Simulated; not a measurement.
# AlAs (F-43m): Be_Al-H, q = 0

One charge state (0) of a complex in AlAs (F-43m), run in a cell of 64 host atoms with 1 Be put on a site of the host and 1 H added.

Main program and level: unnamed code; plane-wave PAW DFT, LDA; relaxation and single points of a defect supercell.

### Step 1. The starting structure

The cell holds 65 atoms: 31 Al, 32 As, 1 Be and 1 H. Cell: a = 11.258 Å, b = 11.258 Å, c = 11.258 Å, α = 90.0°, β = 90.0°, γ = 90.0°. It derives from AlAs (space group F-43m). Nearest the centre at fractional (0.500, 0.500, 0.500): Be57 at 0.00 Å, H65 at 0.92 Å, As46 at 2.44 Å, As8 at 2.44 Å, As53 at 2.44 Å, As31 at 2.44 Å, Al19 at 3.98 Å, Al27 at 3.98 Å.

As a file:

```xyz
65
Lattice="11.2581 0.0000 0.0000 0.0000 0.0000 -11.2581 0.0000 11.2581 0.0000" Properties=species:S:1:pos:R:3 pbc="T T T"
Al    0.0000    0.0000    0.0000
Al    0.0000    2.8145   -2.8145
Al    2.8145    2.8145    0.0000
Al    2.8145    0.0000   -2.8145
As    1.4073    4.2218   -1.4073
As    1.4073    1.4073   -4.2218
As    4.2218    1.4073   -1.4073
As    4.2218    4.2218   -4.2218
Al    0.0000    5.6290    0.0000
Al    0.0000    8.4435   -2.8145
Al    2.8145    8.4435    0.0000
Al    2.8145    5.6290   -2.8145
As    1.4073    9.8508   -1.4073
As    1.4073    7.0363   -4.2218
As    4.2218    7.0363   -1.4073
As    4.2218    9.8508   -4.2218
Al    0.0000    0.0000   -5.6290
Al    0.0000    2.8145   -8.4435
Al    2.8145    2.8145   -5.6290
Al    2.8145    0.0000   -8.4435
As    1.4073    4.2218   -7.0363
As    1.4073    1.4073   -9.8508
As    4.2218    1.4073   -7.0363
As    4.2218    4.2218   -9.8508
Al    0.0000    5.6290   -5.6290
Al    0.0000    8.4435   -8.4435
Al    2.8145    8.4435   -5.6290
Al    2.8145    5.6290   -8.4435
As    1.4073    9.8508   -7.0363
As    1.4073    7.0363   -9.8508
As    4.2218    7.0363   -7.0363
As    4.2218    9.8508   -9.8508
Al    5.6290    0.0000    0.0000
Al    5.6290    2.8145   -2.8145
Al    8.4435    2.8145    0.0000
Al    8.4435    0.0000   -2.8145
As    7.0363    4.2218   -1.4073
As    7.0363    1.4073   -4.2218
As    9.8508    1.4073   -1.4073
As    9.8508    4.2218   -4.2218
Al    5.6290    5.6290    0.0000
Al    5.6290    8.4435   -2.8145
Al    8.4435    8.4435    0.0000
Al    8.4435    5.6290   -2.8145
As    7.0363    9.8508   -1.4073
As    7.0363    7.0363   -4.2218
As    9.8508    7.0363   -1.4073
As    9.8508    9.8508   -4.2218
Al    5.6290    0.0000   -5.6290
Al    5.6290    2.8145   -8.4435
Al    8.4435    2.8145   -5.6290
Al    8.4435    0.0000   -8.4435
As    7.0363    4.2218   -7.0363
As    7.0363    1.4073   -9.8508
As    9.8508    1.4073   -7.0363
As    9.8508    4.2218   -9.8508
Be    5.6290    5.6290   -5.6290
Al    5.6290    8.4435   -8.4435
Al    8.4435    8.4435   -5.6290
Al    8.4435    5.6290   -8.4435
As    7.0363    9.8508   -7.0363
As    7.0363    7.0363   -9.8508
As    9.8508    7.0363   -7.0363
As    9.8508    9.8508   -9.8508
H     5.0981    5.0981   -5.0981
```

The host's dielectric constants go in as inputs: 9.51 for the electrons alone, 11.54 with the ions, from a response run on this crystal (DFPT, PBEsol) at that run's own cell.

The cell's shortest repeat is 11.3 Å.

### Step 2. Relaxation, LDA

Random displacements of about 0.05 Å break the site symmetry at the start, so that the relaxation can reach a distorted minimum if there is one. Forces are taken at the zone centre alone.

Input file q0.relax_smeared/input.yaml:

```yaml
crystal:
  lattice:
    - [5.62902907, 0.0, 0.0]
    - [0.0, 0.0, -5.62902907]
    - [0.0, 5.62902907, 0.0]
  atoms:
    - { symbol: Al, position: [0.0, 0.0, 0.0] }
    - { symbol: Al, position: [0.0, 0.5, 0.5] }
    - { symbol: Al, position: [0.5, 0.0, 0.5] }
    - { symbol: Al, position: [0.5, 0.5, 0.0] }
    - { symbol: As, position: [0.25, 0.25, 0.75] }
    - { symbol: As, position: [0.25, 0.75, 0.25] }
    - { symbol: As, position: [0.75, 0.25, 0.25] }
    - { symbol: As, position: [0.75, 0.75, 0.75] }
  supercell: [2, 2, 2]
  defects:
    - { substitution: { at: 56, symbol: Be } }
    - { interstitial: { symbol: H, position: [0.45284, 0.45284, 0.45284] } }
basis:
  ecutwfc: 420
  xc_grid: 2
hamiltonian:
  xc: lda
kpoints:
  mp_grid: { grid: [1, 1, 1] }
scf:
  occupations: { method: fermi_dirac, width: 0.01 }
  max_iter: 100
output:
  forces: true
  charged_corrections:
    epsilon: 9.51
    static_epsilon: 11.54
    defect_position: [0.5, 0.5, 0.5]
relax:
  f_tol: 0.01
  max_steps: 80
  random_displacement: { amplitude: 0.05, seed: 7318 }
checkpoint:
  write: "../q0.relax_smeared.run"
  compress: false
  write_wavefunctions: true
  write_every: 100000
```

The run is started by

```bash
dft run input.yaml --threads 4 --pin off --max-ram 7536MiB --backend cpu --events-out ev --progress --plain --runs-dir out
```

Numbers of over 12 decimals in the logs are rounded to 6 here.

Log:

```text
[... repeated set-up lines and file paths are left out, and long positions are rounded to six places ...]
Engine: dft, aarch64-unknown-linux-gnu
Pseudopotentials: kind: paw
Pseudopotential: Al, paw, valence charge 3, recommended cutoff 420 eV (normal), Al.paw
Pseudopotential: As, paw, valence charge 15, recommended cutoff 420 eV (normal), As.paw
Pseudopotential: Be, paw, valence charge 2, recommended cutoff 420 eV (normal), Be.paw
Pseudopotential: H, paw, valence charge 1, recommended cutoff 420 eV (normal), H.paw
Functional definition: SPW92
  exchange = slater_x
  correlation = pw_c
Crystal: 65 atoms, lattice volume = 1426.890 Å³
Basis set: ecut = 420 eV, 27825 PW (Γ), exchange–correlation on 160×160×160 points (8 copies of the dense FFT grid, shifted against one another)
Bands: 353, of which v1, the nominal top of the filled ones, is band 288 counted from 1 (287 counted from 0)
Symmetry: 1 space group operations
k-points: 1
Non-local potential: Al, projectors of the file, l = 0: 2, l = 1: 2, l = 2: 1
Non-local potential: As, projectors of the file, l = 0: 2, l = 1: 2, l = 2: 3, l = 3: 1
Non-local potential: Be, projectors of the file, l = 0: 2, l = 1: 2, l = 2: 1
Non-local potential: H, projectors of the file, l = 0: 2, l = 1: 1
PAW form: soft (Blöchl's): semilocal exchange-correlation on the pseudo side does not see the compensation charge
PAW frozen core: Al, regenerated for the run's functional, and the local potential with it (the file was generated under x = pbe(κ = 0.804, μ = 0.219515), c = pbe(β = 0.066725))
PAW frozen core: As, regenerated for the run's functional, and the local potential with it (the file was generated under x = pbe(κ = 0.804, μ = 0.219515), c = pbe(β = 0.066725))
PAW frozen core: Be, regenerated for the run's functional, and the local potential with it (the file was generated under x = pbe(κ = 0.804, μ = 0.219515), c = pbe(β = 0.066725))
PAW one-centre angular grid: Al, 110 points (default); XC on 64 Gauss nodes
PAW one-centre angular grid: As, 590 points (default); XC on 64 Gauss nodes
PAW one-centre angular grid: Be, 110 points (default); XC on 64 Gauss nodes
PAW one-centre angular grid: H, 110 points (default); XC on 64 Gauss nodes
Initial density: superposition of atomic densities (neutral atoms: chi_scale 0, normalization atom), corrected by the library's trained network
Initial wavefunctions: pseudopotential atomic-orbital guess
Functional: x = slater, c = lda
SCF iter   1: F=—  HF=-168779.338845 eV  |F-HF|=—  |Δ(HF+E_count)|=         —  Δρ=5.50e-3  dr2=1.03e0  ethr=1.77e-3  ⟨swp⟩=7.0  Hψ=1354  notcnv=0  defer=38
preconditioner: auto → Resta (q_TF=auto, 2.345 Å⁻¹)  ε∞=4.4  [insulator: Δε(μ)=1.212 eV  Ē_g=8.502 eV  σ=0.010 eV  W_gap=1.00  n_scr=304 (ndim 8)  ℏωp=15.7 eV  f_vac=0.005  D(μ)=0.00/eV (n_scr^D=0)  ε∞_Penn≈4.4]
SCF iter   2: F=—  HF=-168779.077928 eV  |F-HF|=—  |Δ(HF+E_count)|=   2.61e-1  Δρ=2.81e-3  dr2=1.94e-1  ethr=1.79e-4  ⟨swp⟩=3.0  Hψ=542  notcnv=0  defer=61
SCF iter   3: F=—  HF=-168779.011724 eV  |F-HF|=—  |Δ(HF+E_count)|=   6.62e-2  Δρ=7.22e-4  dr2=1.23e-2  ethr=3.37e-5  ⟨swp⟩=3.0  Hψ=588  notcnv=0  defer=61
SCF iter   4: F=—  HF=-168779.007763 eV  |F-HF|=—  |Δ(HF+E_count)|=   3.96e-3  Δρ=2.48e-4  dr2=1.17e-3  ethr=2.14e-6  ⟨swp⟩=3.0  Hψ=702  notcnv=0  defer=61
SCF iter   5: F=—  HF=-168779.006691 eV  |F-HF|=—  |Δ(HF+E_count)|=   1.07e-3  Δρ=9.03e-5  dr2=1.52e-4  ethr=2.03e-7  ⟨swp⟩=2.0  Hψ=581  notcnv=0  defer=61
SCF iter   6: F=—  HF=-168779.006679 eV  |F-HF|=—  |Δ(HF+E_count)|=   1.18e-5  Δρ=2.23e-5  dr2=1.00e-5  ethr=2.63e-8  ⟨swp⟩=2.0  Hψ=580  notcnv=0  defer=61
SCF iter   7: F=-168779.006679 eV  HF=-168779.006680 eV  |F-HF|=4.33e-7  |Δ(HF+E_count)|=   6.35e-7  Δρ=5.11e-6  dr2=7.64e-7  ethr=4.34e-10  ⟨swp⟩=4.0  Hψ=1061  notcnv=0
SCF 1 converged in 7 iterations: F = -168779.006679 eV  dr2 = 7.64e-7
  greatest PAW one-centre occupation: 0.999 electrons in one spin orbital (limit 2), on the As atom at site 7 (counted from 0), in its partial waves of l = 2
relax step   1: F+E_penalty+E_count = -168779.00667930 eV  Δ(F+E_penalty+E_count) = +0.000e0 eV  max|allowed force component| = 1.385e1 eV/Å  Δτ_max = 0.0000 Å  (7 SCF iters, dr2 threshold 2.50e-6 eV, accepted)
[... the SCF cycles and remarks between the steps are left out from here to the last step ...]
relax step   2: F+E_penalty+E_count = -168783.72323758 eV  Δ(F+E_penalty+E_count) = -4.717e0 eV  max|allowed force component| = 4.207e0 eV/Å  Δτ_max = 0.1945 Å  (6 SCF iters, dr2 threshold 1.00e-4 eV, accepted)
relax step   3: F+E_penalty+E_count = -168784.64400914 eV  Δ(F+E_penalty+E_count) = -9.208e-1 eV  max|allowed force component| = 1.874e0 eV/Å  Δτ_max = 0.1264 Å  (5 SCF iters, dr2 threshold 1.00e-4 eV, accepted)
relax step   4: F+E_penalty+E_count = -168785.08068390 eV  Δ(F+E_penalty+E_count) = -4.367e-1 eV  max|allowed force component| = 4.271e-1 eV/Å  Δτ_max = 0.2000 Å  (5 SCF iters, dr2 threshold 1.00e-4 eV, accepted)
relax step   5: F+E_penalty+E_count = -168785.13318833 eV  Δ(F+E_penalty+E_count) = -5.250e-2 eV  max|allowed force component| = 1.298e-1 eV/Å  Δτ_max = 0.1948 Å  (6 SCF iters, dr2 threshold 1.14e-5 eV, accepted)
relax step   6: F+E_penalty+E_count = -168785.13122015 eV  Δ(F+E_penalty+E_count) = +1.968e-3 eV  max|allowed force component| = 1.485e-1 eV/Å  Δτ_max = 0.1148 Å  (6 SCF iters, dr2 threshold 1.05e-6 eV, rejected (line search))
relax step   7: F+E_penalty+E_count = -168785.14261397 eV  Δ(F+E_penalty+E_count) = -9.426e-3 eV  max|allowed force component| = 2.475e-2 eV/Å  Δτ_max = 0.0574 Å  (7 SCF iters, accepted)
relax step   8: F+E_penalty+E_count = -168785.14366873 eV  Δ(F+E_penalty+E_count) = -1.055e-3 eV  max|allowed force component| = 1.131e-2 eV/Å  Δτ_max = 0.0555 Å  (6 SCF iters, accepted)
relax step   9: F+E_penalty+E_count = -168785.14393898 eV  Δ(F+E_penalty+E_count) = -2.703e-4 eV  max|allowed force component| = 3.301e-3 eV/Å  Δτ_max = 0.0362 Å  (5 SCF iters, accepted)
SCF iter   1: F=—  HF=-168785.144740 eV  |F-HF|=—  |Δ(HF+E_count)|=         —  Δρ=3.43e-4  dr2=9.46e-4  ethr=1.65e-6  ⟨swp⟩=6.0  Hψ=1030  notcnv=0  defer=55
SCF iter   2: F=—  HF=-168785.144596 eV  |F-HF|=—  |Δ(HF+E_count)|=   1.44e-4  Δρ=1.90e-4  dr2=2.94e-4  ethr=1.64e-7  ⟨swp⟩=2.0  Hψ=463  notcnv=0  defer=56
SCF iter   3: F=—  HF=-168785.144532 eV  |F-HF|=—  |Δ(HF+E_count)|=   6.47e-5  Δρ=9.80e-6  dr2=1.67e-6  ethr=5.11e-8  ⟨swp⟩=2.0  Hψ=418  notcnv=0  defer=56
SCF iter   4: F=—  HF=-168785.143999 eV  |F-HF|=—  |Δ(HF+E_count)|=   5.32e-4  Δρ=4.58e-6  dr2=3.03e-7  ethr=1.74e-11  ⟨swp⟩=5.0  Hψ=1256  notcnv=0
SCF iter   5: F=-168785.143999 eV  HF=-168785.143999 eV  |F-HF|=7.95e-9  |Δ(HF+E_count)|=   6.00e-8  Δρ=1.73e-6  dr2=6.28e-8  ethr=1.74e-11  ⟨swp⟩=4.0  Hψ=1214  notcnv=0
SCF 10 converged in 5 iterations: F = -168785.143999 eV  dr2 = 6.28e-8
relax step  10: F+E_penalty+E_count = -168785.14399920 eV  Δ(F+E_penalty+E_count) = -6.022e-5 eV  max|allowed force component| = 2.720e-3 eV/Å  Δτ_max = 0.0341 Å  (5 SCF iters, accepted)
NSCF: frozen V_eff on 1 k-points
the band table was solved once a step of the walk had ended and its energy, with any forces and stress, was formed, with the checks that follow a solve (1412 applications of the Hamiltonian). They found nothing against the state; [...]
SCF converged after 5 iterations
Free energy (F): -168785.143999 eV
Harris-Foulkes:  -168785.143999 eV  (|F-HF|=7.95e-9)
Internal energy: -168785.143999 eV  (E = F + TS)
E sigma→0 (E₀):  -168785.143999 eV
Fermi energy:    6.888285 eV
--- Per-component energies (eV) ---
  E_band       = -8614.827198
  E_kinetic    = 4112.061486
  E_local      = -67615.342975  (includes V_loc(G=0)·N_el)
  E_nonlocal   = -20936.350155
  E_hartree    = 36111.842763
  E_xc         = -3784.963032
  E_vxc        = -3502.536188  (∫ρ·V_xc dr)
  E_paw        = -69935.501219  (= ΣΔE_a)
  E_vpaw       = 7103.657121  (= ΣTr[D̂ρ^β])
  E_aug_tail   = -0.001032  (compensation charges beyond the density's cutoff)
  E_ewald      = -46805.054697
  E_core_change = 68.164861  (= ΣΔE_core)
  E_smearing   = -0.000000  (= −TS)
  E_closure    = 0.000000  (closes the sum)
  Σ components = -168785.143999   (vs F -168785.143999, Δ=0.00e0)
--- Forces (eV/Å), atoms counted from 1 ---
  atom   1  Al    -0.00006909     0.00011829     0.00016682
  atom   2  Al    -0.00030026     0.00058273     0.00003318
  [... 5 atoms left out ...]
  atom   8  As     0.00212590     0.00188627    -0.00272000
  [... 10 atoms left out ...]
  atom  19  Al     0.00069829     0.00137577     0.00038376
  [... 7 atoms left out ...]
  atom  27  Al    -0.00000553    -0.00042200     0.00036913
  [... 3 atoms left out ...]
  atom  31  As    -0.00054490    -0.00067875    -0.00076899
  [... 10 atoms left out ...]
  atom  42  Al    -0.00051956    -0.00029092     0.00011690
  [... 1 atom left out ...]
  atom  44  Al    -0.00067762    -0.00057054    -0.00034028
  [... 1 atom left out ...]
  atom  46  As     0.00094351    -0.00048430     0.00091198
  [... 6 atoms left out ...]
  atom  53  As    -0.00014811    -0.00062127     0.00001697
  [... 3 atoms left out ...]
  atom  57  Be    -0.00105065    -0.00059022     0.00067684
  [... 7 atoms left out ...]
  atom  65  H      0.00137790     0.00081140    -0.00131757
  max |Σ_I F_I| component: 1.22e-5 eV/Å
--- Band table (eV) ---
  k-point 0: bands = ["-28.8937", "-28.8287", "-28.8287", "-28.7310", [... 345 left out ...] "11.9250", "11.9360", "11.9361", "11.9449"]
--- Relaxed structure (10 steps of the walk, 9 accepted, 0 SCFs on fresh bases) ---
  F+E_penalty+E_count = -168785.14399920 eV   max|allowed force component| = 2.720e-3 eV/Å
  atoms:
    - { symbol: Al, position: [0.000285, -0.000351, -0.000645] }
    - { symbol: Al, position: [-0.001024, 0.249646, 0.249343] }
    [... 5 atoms left out ...]
    - { symbol: As, position: [0.357499, 0.356836, 0.356611] }
    [... 10 atoms left out ...]
    - { symbol: Al, position: [0.244007, 0.503799, 0.243082] }
    [... 7 atoms left out ...]
    - { symbol: Al, position: [0.255194, 0.501409, 0.748163] }
    [... 3 atoms left out ...]
    - { symbol: As, position: [0.383036, 0.619573, 0.619302] }
    [... 10 atoms left out ...]
    - { symbol: Al, position: [0.502056, 0.254560, 0.748160] }
    [... 1 atom left out ...]
    - { symbol: Al, position: [0.749077, 0.254568, 0.501132] }
    [... 1 atom left out ...]
    - { symbol: As, position: [0.620215, 0.382411, 0.619305] }
    [... 6 atoms left out ...]
    - { symbol: As, position: [0.620234, 0.619592, 0.382100] }
    [... 3 atoms left out ...]
    - { symbol: Be, position: [0.526279, 0.525646, 0.525331] }
    [... 7 atoms left out ...]
    - { symbol: H, position: [0.436080, 0.435308, 0.435346] }
```

Wall time 79 s (4 threads of Arm Neoverse V2, shared host); peak memory 1.7 GiB; 5 min of CPU time.

The steps of the relaxation:

```
step  energy less that of the first step (eV)  largest force component (eV/Å)
   1                                   0.0000                         13.8535
   2                                  -4.7166                          4.2073
   3                                  -5.6373                          1.8741
   4                                  -6.0740                          0.4271
   5                                  -6.1265                          0.1298
   6                                  -6.1245                          0.1485
   7                                  -6.1359                          0.0248
   8                                  -6.1370                          0.0113
   9                                  -6.1373                          0.0033
  10                                  -6.1373                          0.0027
```

Relaxation step 6 was tried and not accepted.

The atoms that moved most (Å, from the sites as typed, ahead of the random displacement, the mean shift of all atoms taken out):

```
atom      dx      dy      dz  length
Be57   0.294   0.294  -0.294   0.509
 As8  -0.199  -0.199   0.199   0.345
 H65  -0.191  -0.189   0.192   0.330
As46  -0.056  -0.056  -0.089   0.119
As31   0.088  -0.056   0.056   0.119
As53  -0.056   0.088   0.056   0.118
Al12  -0.070   0.048   0.070   0.110
Al34   0.048  -0.070   0.070   0.110
```

The largest force component ends at 0.0027 eV/Å, within the tolerance of 0.01 eV/Å. The energy fell by 6.14 eV, counted from the randomly displaced start.

Neighbours of the ideal centre at the end:

```
atom  distance (Å)
Be57         0.502
 H65         1.256
As31         2.313
As46         2.321
As53         2.325
 As8         2.789
Al27         3.924
Al28         3.927
Al42         3.930
Al50         3.934
Al44         3.937
Al51         3.939
Al58         3.953
Al59         3.958
Al60         3.960
```

Neighbours of the added atoms: H65: As8 1.53, Be57 1.76, As46 2.99 Å.

(Part 1 of 2 ends here.)

[Logs are printed without paths, hosts, clocks, repeated set-up lines and the standing remarks that a program may print on its own settings, such as how far it seeks lower states.]

[Hosts, paths, dates, database ids (printed as entryN), source tags and the programs' standing remarks are cut or masked in the printed files.]

[A defect's name tells the site on which it was built; relaxed atoms can leave that site.]

[For some hosts the program warned that the k-mesh of the response run may be too coarse for force constants and the static dielectric constant; such warnings are not shown here.]
